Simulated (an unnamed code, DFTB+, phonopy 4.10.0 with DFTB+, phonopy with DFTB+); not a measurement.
# CuS (F-43m): cheap methods against DFT phonons, part 3 of 3

Wanted: phonons of CuS (F-43m) from tight binding beside DFT.

unnamed code; DFT LDA, scalar-relativistic, plane waves, PAW (first level; the others are named where they enter).

So far, highest frequency (cm⁻¹): step 5 (reference phonons by linear response, LDA) 346; step 7 (from forces to phonons, DFTB+ GFN1-xTB) 402.

**11. From forces to phonons, DFTB+ GFN1-xTB (own cell)**

Level of this step: GFN1-xTB tight binding, periodic (phonopy 4.10.0 with DFTB+).

phonons.py reads:

```python
import numpy as np
import phonopy

ph = phonopy.load('phonopy_disp.yaml', produce_fc=False, is_nac=False)
f = np.load('forces.npy')
ph.forces = f - f.mean(axis=1, keepdims=True)
ph.produce_force_constants()
ph.symmetrize_force_constants()
ph.run_mesh([3, 3, 3], is_gamma_center=True)
m = ph.get_mesh_dict()
for q, w, x in zip(m['qpoints'], m['weights'], m['frequencies']):
    print('q', np.round(q, 4), 'weight', w, 'THz', np.round(x, 3))
ph.run_mesh([15, 15, 15], is_gamma_center=True)
ph.run_thermal_properties(temperatures=[100, 300], cutoff_frequency=0.05)
for t, F, S, C in zip(*ph.thermal_properties.thermal_properties):
    print(f'T {t:.0f} K  F {F:.3f} kJ/mol  S {S:.3f} J/K/mol  Cv {C:.3f} J/K/mol')
```

Started as:

```console
$ python phonons.py
```

The program printed:

```text
<dir> DeprecationWarning: get_mesh_dict() is deprecated. Use the mesh property to access the Mesh result object; its qpoints, weights, frequencies, eigenvectors, and group_velocities attributes replace the dict keys.
  m = ph.get_mesh_dict()
q [0. 0. 0.] weight 1 THz [-0.     0.     0.     8.148  8.148  8.148]
q [0.3333 0.     0.    ] weight 8 THz [1.805 1.805 4.588 8.06  8.355 8.355]
q [0.3333 0.3333 0.    ] weight 6 THz [2.561 2.561 4.924 8.033 8.338 8.338]
q [-0.3333  0.3333  0.    ] weight 12 THz [2.496 3.342 5.205 7.765 8.486 8.982]
T 100 K  F 6.116 kJ/mol  S 20.855 J/K/mol  Cv 27.828 J/K/mol
T 300 K  F -2.730 kJ/mol  S 63.199 J/K/mol  Cv 45.873 J/K/mol
```

Worked out from the results:

```yaml
share_of_modes_beyond_3i_cm_minus1_on_the_dense_interpolated_mesh: 0
mean_frequency: 192.8 cm⁻¹
debye_temperature_second_moment: 395 K
logarithmic_mean_frequency: 166.4 cm⁻¹
lowest_frequency_on_the_path: 0 cm⁻¹
highest_optical_zone_centre_mode_no_lo_to_term: 271.8 cm⁻¹
lowest_optical_zone_centre_mode: 271.8 cm⁻¹
lowest_mode_on_the_q_mesh_acoustic_ones_at_the_zone_centre_apart: 60.21 cm⁻¹
zero_point_energy_per_atom: 35.84 meV
heat_capacity_at_300_k: 22.94 J/(mol atoms K)
vibrational_entropy_at_300_k: 31.61 J/(mol atoms K)
```

No LO-TO term; unit eigenvectors of the mass-weighted matrix. Modes at Γ, with each element's share of the kinetic energy:

| mode | frequency (cm⁻¹) | symmetry | Cu % | S % |
| --- | --- | --- | --- | --- |
| 1 | 0.0 | T2 | 66 | 34 |
| 2 | 0.0 | T2 | 66 | 34 |
| 3 | 0.0 | T2 | 66 | 34 |
| 4 | 271.8 | T2 | 34 | 66 |
| 5 | 271.8 | T2 | 34 | 66 |
| 6 | 271.8 | T2 | 34 | 66 |

Frequencies (cm⁻¹) at each irreducible wavevector; negative means imaginary. Frequencies by wavevector:

| q (fractions) | star | mode 1 | mode 2 | mode 3 | mode 4 | mode 5 | mode 6 |
| --- | --- | --- | --- | --- | --- | --- | --- |
| 0 0 0 | 1 | 0 | 0 | 0 | 271.8 | 271.8 | 271.8 |
| 0.3333 0 0 | 8 | 60.21 | 60.21 | 153 | 268.9 | 278.7 | 278.7 |
| 0.3333 0.3333 0 | 6 | 85.43 | 85.43 | 164.2 | 267.9 | 278.1 | 278.1 |
| -0.3333 0.3333 0 | 12 | 83.25 | 111.5 | 173.6 | 259 | 283.1 | 299.6 |

Phonopy, no LO-TO term. Phonon branches along the path, in cm⁻¹:

| point | branch 1 | branch 2 | branch 3 | branch 4 | branch 5 | branch 6 |
| --- | --- | --- | --- | --- | --- | --- |
| Γ | 0 | 0 | 0 | 272 | 272 | 272 |
| halfway | 74 | 74 | 135 | 269 | 274 | 274 |
| X | 92 | 92 | 188 | 267 | 285 | 285 |
| halfway | 91 | 98 | 185 | 264 | 285 | 291 |
| U | 88 | 109 | 178 | 260 | 284 | 298 |
| jump to K | 88 | 109 | 178 | 260 | 284 | 298 |
| halfway | 52 | 82 | 143 | 262 | 278 | 280 |
| Γ | 0 | 0 | 0 | 272 | 272 | 272 |
| halfway | 49 | 49 | 130 | 266 | 276 | 276 |
| L | 69 | 69 | 167 | 277 | 282 | 282 |
| halfway | 82 | 101 | 170 | 262 | 284 | 296 |
| W | 100 | 106 | 178 | 256 | 294 | 294 |
| halfway | 96 | 99 | 182 | 261 | 290 | 290 |
| X | 92 | 92 | 188 | 267 | 285 | 285 |

The phonon branches as a text plot (rows in cm⁻¹):

```
    293 |              ********                     ***********
    281 |       *******************         ************       **
    268 |****************       *****************  ***        ***
    256 |                *******                      ********
    243 |
    231 |
    218 |
    206 |
    193 |            *                                          *
    181 |          ** ****                              ********
    169 |        **       ****                  ********
    156 |       *             **              **
    144 |                       *            *
    131 |      *                 *          *
    119 |     *                            *
    106 |               *******   *                   ********
     94 |    *    ********     *          *          * *** ******
     81 |       **        ***   *  *               ****
     69 |   * **             **  *       *     ******
     56 |  * *                 ** * *        **
     44 |   *                    * *    *  **
     31 | **                      *****  **
     19 | *                         *** *
      6 |*                           ***
         Γ           X  U|K            Γ         L        W     X
```

The phonon density of states has structure finer than the step of the table below, so its rows give means over 10 cm⁻¹, whole bins alone (the curve runs from -10 to 318 cm⁻¹). Peaks (cm⁻¹: height): Cu 89.1: 0.0377, 169.7: 0.0370, 281.2: 0.0334; S 89.1: 0.0145, 262.6: 0.0771, 283.3: 0.0841.

Phonopy on the run's constants, 19x19x19 mesh, Gaussian sigma 2.3 cm-1. Table of phonon density of states by wavenumber; means over each step; values in 1/cm⁻¹/cell:

| wavenumber (cm⁻¹) | Cu | S |
| --- | --- | --- |
| 0 | 2.8e-5 | 1.4e-5 |
| 10 | 2.3e-4 | 1.2e-4 |
| 20 | 7.3e-4 | 3.6e-4 |
| 30 | 0.00182 | 8.9e-4 |
| 40 | 0.00326 | 0.00156 |
| 50 | 0.00592 | 0.00275 |
| 60 | 0.0105 | 0.00473 |
| 70 | 0.0207 | 0.00891 |
| 80 | 0.0290 | 0.0119 |
| 90 | 0.0351 | 0.0134 |
| 100 | 0.0255 | 0.00916 |
| 110 | 0.0143 | 0.00489 |
| 120 | 0.00195 | 6.5e-4 |
| 130 | 0.00268 | 7.8e-4 |
| 140 | 0.00393 | 9.8e-4 |
| 150 | 0.00675 | 0.00137 |
| 160 | 0.0161 | 0.00235 |
| 170 | 0.0340 | 0.00288 |
| 180 | 0.0177 | 5.1e-4 |
| 190 | 0.00153 | 1.5e-5 |
| 200 | 0 | 0 |
| 210 | 0 | 0 |
| 220 | 0 | 0 |
| 230 | 0 | 0 |
| 240 | 0 | 0 |
| 250 | 1.0e-4 | 0.00261 |
| 260 | 0.00626 | 0.0563 |
| 270 | 0.0118 | 0.0408 |
| 280 | 0.0274 | 0.0675 |
| 290 | 0.0169 | 0.0475 |
| 300 | 0.00575 | 0.0169 |
| 310 | 1.6e-5 | 4.6e-5 |

Harmonic thermodynamic functions per atom, summed over the density of states scaled to three modes an atom; melting is ignored. Thermodynamic functions:

| T (K) | F_vib (meV/atom) | S (J/mol-atom/K) | C_V (J/mol-atom/K) |
| --- | --- | --- | --- |
| 0 | 35.84 | 0 | 0 |
| 50 | 35.28 | 3.513 | 6.544 |
| 100 | 31.68 | 10.44 | 13.92 |
| 200 | 14.2 | 22.7 | 20.82 |
| 300 | -14.19 | 31.61 | 22.94 |
| 400 | -50.59 | 38.34 | 23.78 |
| 500 | -93.19 | 43.7 | 24.18 |
| 600 | -140.8 | 48.13 | 24.41 |
| 700 | -192.7 | 51.9 | 24.55 |
| 800 | -248.3 | 55.19 | 24.64 |
| 900 | -307 | 58.09 | 24.7 |
| 1000 | -368.6 | 60.7 | 24.75 |

The highest mode goes from 346 cm⁻¹ in the first level to 300 cm⁻¹, in a cell 16.7 % larger, which alone would push it that way.

**12. The two compared: unnamed-code LDA and DFTB+ GFN1-xTB (own cell)**

Modes are paired by rank here, not by symmetry.

Worked out from the results:

- root-mean-square difference: 32.32 cm⁻¹
- largest difference: 56.12 cm⁻¹
- root-mean-square difference on the path: 32 cm⁻¹
- largest difference on the path: 56 cm⁻¹

The 12 of 21 modes that differ most. Frequencies side by side:

| q (reciprocal lattice) | mode | unnamed-code LDA (cm⁻¹) | DFTB+ GFN1-xTB (own cell) (cm⁻¹) |
| --- | --- | --- | --- |
| 0 0 0 | 4 | 302.3 | 271.8 |
| 0 0 0 | 5 | 302.3 | 271.8 |
| 0 0 0 | 6 | 302.3 | 271.8 |
| 0 0 0.3333 | 4 | 317.9 | 268.9 |
| 0 0 0.3333 | 5 | 320.8 | 278.7 |
| 0 0 0.3333 | 6 | 320.8 | 278.7 |
| 0 0.3333 0.3333 | 4 | 313.8 | 267.9 |
| 0 0.3333 0.3333 | 5 | 318.1 | 278.1 |
| 0 0.3333 0.3333 | 6 | 318.1 | 278.1 |
| 0 0.3333 -0.3333 | 4 | 315.1 | 259 |
| 0 0.3333 -0.3333 | 5 | 325.5 | 283.1 |
| 0 0.3333 -0.3333 | 6 | 346.2 | 299.6 |

Lines: unnamed-code LDA. The phonon branches at the labelled points (cm⁻¹):

| point | branch 1 | branch 2 | branch 3 | branch 4 | branch 5 | branch 6 |
| --- | --- | --- | --- | --- | --- | --- |
| Γ | 0 | 0 | 0 | 302 | 302 | 302 |
| halfway | 77 | 77 | 148 | 311 | 311 | 311 |
| X | 82 | 82 | 203 | 317 | 328 | 328 |
| halfway | 82 | 90 | 201 | 316 | 328 | 334 |
| U | 83 | 104 | 196 | 315 | 326 | 344 |
| K | 83 | 104 | 196 | 315 | 326 | 344 |
| halfway | 54 | 86 | 157 | 307 | 318 | 322 |
| Γ | 0 | 0 | 0 | 302 | 302 | 302 |
| halfway | 52 | 52 | 140 | 308 | 314 | 314 |
| L | 73 | 73 | 180 | 328 | 328 | 333 |
| halfway | 82 | 102 | 186 | 316 | 327 | 343 |
| W | 89 | 106 | 196 | 312 | 338 | 339 |
| halfway | 85 | 95 | 199 | 314 | 334 | 334 |
| X | 82 | 82 | 203 | 317 | 328 | 328 |

The same for DFTB+ GFN1-xTB (own cell):

| point | branch 1 | branch 2 | branch 3 | branch 4 | branch 5 | branch 6 |
| --- | --- | --- | --- | --- | --- | --- |
| Γ | 0 | 0 | 0 | 272 | 272 | 272 |
| X | 92 | 92 | 188 | 267 | 285 | 285 |
| U | 88 | 109 | 178 | 260 | 284 | 298 |
| K | 88 | 109 | 178 | 260 | 284 | 298 |
| Γ | 0 | 0 | 0 | 272 | 272 | 272 |
| L | 69 | 69 | 167 | 277 | 282 | 282 |
| W | 100 | 106 | 178 | 256 | 294 | 294 |
| X | 92 | 92 | 188 | 267 | 285 | 285 |

The first set of phonon branches as a text plot (rows in cm⁻¹):

```
    339 |              ********                  **************
    324 |        ****************            ************      **
    310 | ***************************** ******        ***********
    296 |**                         ******
    281 |
    267 |
    252 |
    238 |
    223 |
    209 |            **                                        **
    195 |         ***  ******                          ********
    180 |        *           **                 *******
    166 |       *              *              **
    151 |      *                *            *
    137 |                        *          *
    123 |     *                   *        *
    108 |    *           ******           *           *******
     94 |              **      *   *                 *  *******
     79 |   *  ***************  **       *       *******     ****
     65 |    **               **  * *        ****
     50 |  **                   ** *    *  **
     36 |  *                      * ***   *
     22 | *                        **** **
      7 |*                           ***
         Γ           X   K             Γ         L        W     X
```

Differences on the mesh leave out the acoustic modes at Γ and count each listed wavevector once.

The largest difference on the solved modes is 56.1 cm⁻¹, 16 % of the first level's highest frequency, between 315 and 259 cm⁻¹ as paired by rank.

**13. The level's own cell, DFTB+ GFN2-xTB**

A level has its own equilibrium cell, which is sought here; levels that aren't relaxed below take the first one's cell. Extended tight binding keeps a minimal basis and fitted matrix elements, to save cost against DFT; its parameters were fitted to molecules.

This step: GFN2-xTB tight binding, periodic (DFTB+ 25.1).

relax.py reads:

```python
import os
import numpy as np
from ase.io import read, write
from ase.units import Rydberg
from ase.calculators.dftb import Dftb
from ase.constraints import FixSymmetry
from ase.optimize import BFGS
from ase.filters import FrechetCellFilter

def calculator(label):
    return Dftb(label=label, directory=label, kpts={'size': (12, 12, 12), 'gamma': True}, Hamiltonian_='xTB', Hamiltonian_Method='GFN2-xTB', Hamiltonian_SCCTolerance=1e-8, Hamiltonian_MaxSCCIterations=200, Hamiltonian_Filling='Fermi { Temperature [K] = 1160 }', Hamiltonian_Mixer='Broyden { MixingParameter = 0.1 }')

atoms = read('POSCAR')
atoms.set_constraint(FixSymmetry(atoms))
atoms.calc = calculator('relax')
opt = BFGS(FrechetCellFilter(atoms), trajectory='relax.traj')
if not opt.run(fmax=0.002, steps=60):
    raise RuntimeError('relaxation not converged')
print('cell', atoms.cell.cellpar().round(4), 'volume per atom', round(atoms.get_volume() / len(atoms), 4))
atoms.set_constraint()
if not os.environ.get('OMPI_COMM_WORLD_RANK', '0').strip('0'):
    write('POSCAR_relaxed', atoms, format='vasp', direct=True, parallel=False)
```

POSCAR reads:

```
Cu S 
 1.0000000000000000
    -2.5339409335844705   -0.0000000000000000    2.5339409335844705
    -0.0000000000000000    2.5339409335844705    2.5339409335844705
    -2.5339409335844705    2.5339409335844705    0.0000000000000000
 Cu  S  
   1   1
Direct
  0.2500000000000000  0.2500000000000000  0.2500000000000000
 -0.0000000000000000  0.0000000000000000  0.0000000000000000
```

Started as:

```console
$ OMP_NUM_THREADS=2 python relax.py
```

The program printed:

```text
Note: The following floating-point exceptions are signalling: IEEE_INVALID_FLAG IEEE_DIVIDE_BY_ZERO IEEE_OVERFLOW_FLAG IEEE_UNDERFLOW_FLAG IEEE_DENORMAL
ERROR STOP
      [clock times left out]
Step          Energy          fmax
BFGS:    0     -196.310453        1.046590
ase.calculators.calculator.CalculationFailed: Calculator "dftb" failed with command "dftb+ > relax.out" failed in <dir> with error code 1
```

The run stopped without converging: “ase.calculators.calculator.CalculationFailed”.

The self-consistent cycle didn't settle within its iterations, so this level gives no phonons.

**14. Forces on displaced supercells: too few charge iterations**

One setting is spoiled on purpose, to see what the program and the frequencies make of it.

This step: GFN1-xTB tight binding, periodic (DFTB+ 25.1).

forces.py reads:

```python
import os
import numpy as np
from ase.io import read, write
from ase.units import Rydberg
from ase.calculators.dftb import Dftb
from glob import glob

def calculator(label):
    return Dftb(label=label, directory=label, kpts={'size': (4, 4, 4), 'gamma': True}, Hamiltonian_='xTB', Hamiltonian_Method='GFN1-xTB', Hamiltonian_SCCTolerance=1e-8, Hamiltonian_MaxSCCIterations=5, Hamiltonian_Filling='Fermi { Temperature [K] = 1160 }', Hamiltonian_Mixer='Broyden { MixingParameter = 0.1 }')

forces = []
for name in sorted(glob('POSCAR-*')):
    atoms = read(name, format='vasp')
    atoms.calc = calculator(name.replace('POSCAR', 'disp'))
    forces.append(atoms.get_forces())
    print(name, 'energy', round(atoms.get_potential_energy(), 6), 'eV  largest force', round(float(abs(forces[-1]).max()), 5), 'eV/A', flush=True)
np.save('forces.npy', np.array(forces))
```

POSCAR is that of step 13.

displace.py reads:

```python
import phonopy
from phonopy.interface.calculator import read_crystal_structure, write_supercells_with_displacements
cell, info = read_crystal_structure('POSCAR', interface_mode='vasp')
ph = phonopy.Phonopy(cell, supercell_matrix=[3, 3, 3], primitive_matrix='P')
ph.generate_displacements(distance=0.02)
write_supercells_with_displacements('vasp', ph.supercell, ph.supercells_with_displacements)
ph.save('phonopy_disp.yaml')
print(len(ph.supercells_with_displacements), 'displaced supercells of', len(ph.supercell), 'atoms')
```

Started as:

```console
$ python displace.py
$ OMP_NUM_THREADS=2 python forces.py
```

The program printed:

```text
Note: The following floating-point exceptions are signalling: IEEE_INVALID_FLAG IEEE_DIVIDE_BY_ZERO IEEE_OVERFLOW_FLAG IEEE_UNDERFLOW_FLAG IEEE_DENORMAL
ERROR STOP
ase.calculators.calculator.CalculationFailed: Calculator "dftb" failed with command "dftb+ > disp-001.out" failed in <dir> with error code 1
```

The run ended with an error: “ase.calculators.calculator.CalculationFailed”.

The fault: too few charge iterations.

**15. All levels side by side**

Results are set side by side.

No LO-TO term in any row. Ladder, by row:

| level | volume (Å³/atom) | highest (cm⁻¹) | mean of the real modes (cm⁻¹) | deepest imaginary point, path included (cm⁻¹; 0: none) | zero-point energy (eV/cell) | CPU time (s) |
| --- | --- | --- | --- | --- | --- | --- |
| unnamed-code LDA | 16.27 | 346.2 | 217.8 | 0 | 0.08102 | 215.1 |
| DFTB+ GFN1-xTB | 16.27 | 401.5 | 232.8 | -21.9 | – | – |
| DFTB+ GFN1-xTB (own cell) | 18.99 | 299.6 | 192.8 | 0 | 0.0717 | – |

The highest mode spans 299.6 to 401.5 cm⁻¹ over the rows.

**16. Outcome**

- space group after relaxation: F-43m
- volume per atom: 16.3 Å³
- highest optical zone-centre mode (no LO-TO term) (first level): 302.3 cm⁻¹
- lowest mode on the q mesh (acoustic ones at the zone centre apart) (first level): 63.7 cm⁻¹
- zero-point energy per atom (first level): 40.5 meV
- heat capacity at 300 K (first level): 22.4 J/(mol atoms K)
- highest frequency, unnamed-code LDA: 346.2 cm⁻¹
- highest frequency, DFTB+ GFN1-xTB: 401.5 cm⁻¹
- highest frequency, DFTB+ GFN1-xTB (own cell): 299.6 cm⁻¹

What this shows: In the first level's cell, DFTB+ GFN1-xTB misses unnamed-code LDA by 13 % of its highest frequency (root mean square). Each in its own relaxed cell, DFTB+ GFN1-xTB misses unnamed-code LDA by 9.3 % of its highest frequency (root mean square). With unnamed-code LDA, CuS is stable on the wavevectors solved, and its spectrum reaches 346 cm⁻¹. Where modes are paired by rank, a crossing of modes can hide larger changes than these shares show. No phonons were obtained from DFTB+ GFN2-xTB. On stability, DFTB+ GFN1-xTB disagrees with the reference. Fitted and semiempirical models are trusted only near the systems that they were fitted to. These are harmonic frequencies at zero temperature: anharmonic shifts and linewidths and thermal expansion are left out. In a metal the frequencies hang on the k mesh and the smearing, most of all near Kohn anomalies. The structure comes from a database and need not be the phase that is stable at ambient conditions.

[Host names and launcher messages were left out of these logs when they were recorded.]

[Logs are printed without paths, hosts, clocks, repeated set-up lines and the standing remarks that a program may print on its own settings, such as how far it seeks lower states.]

[Hosts, paths, dates, database ids (printed as entryN), source tags and the programs' standing remarks are cut or masked in the printed files.]
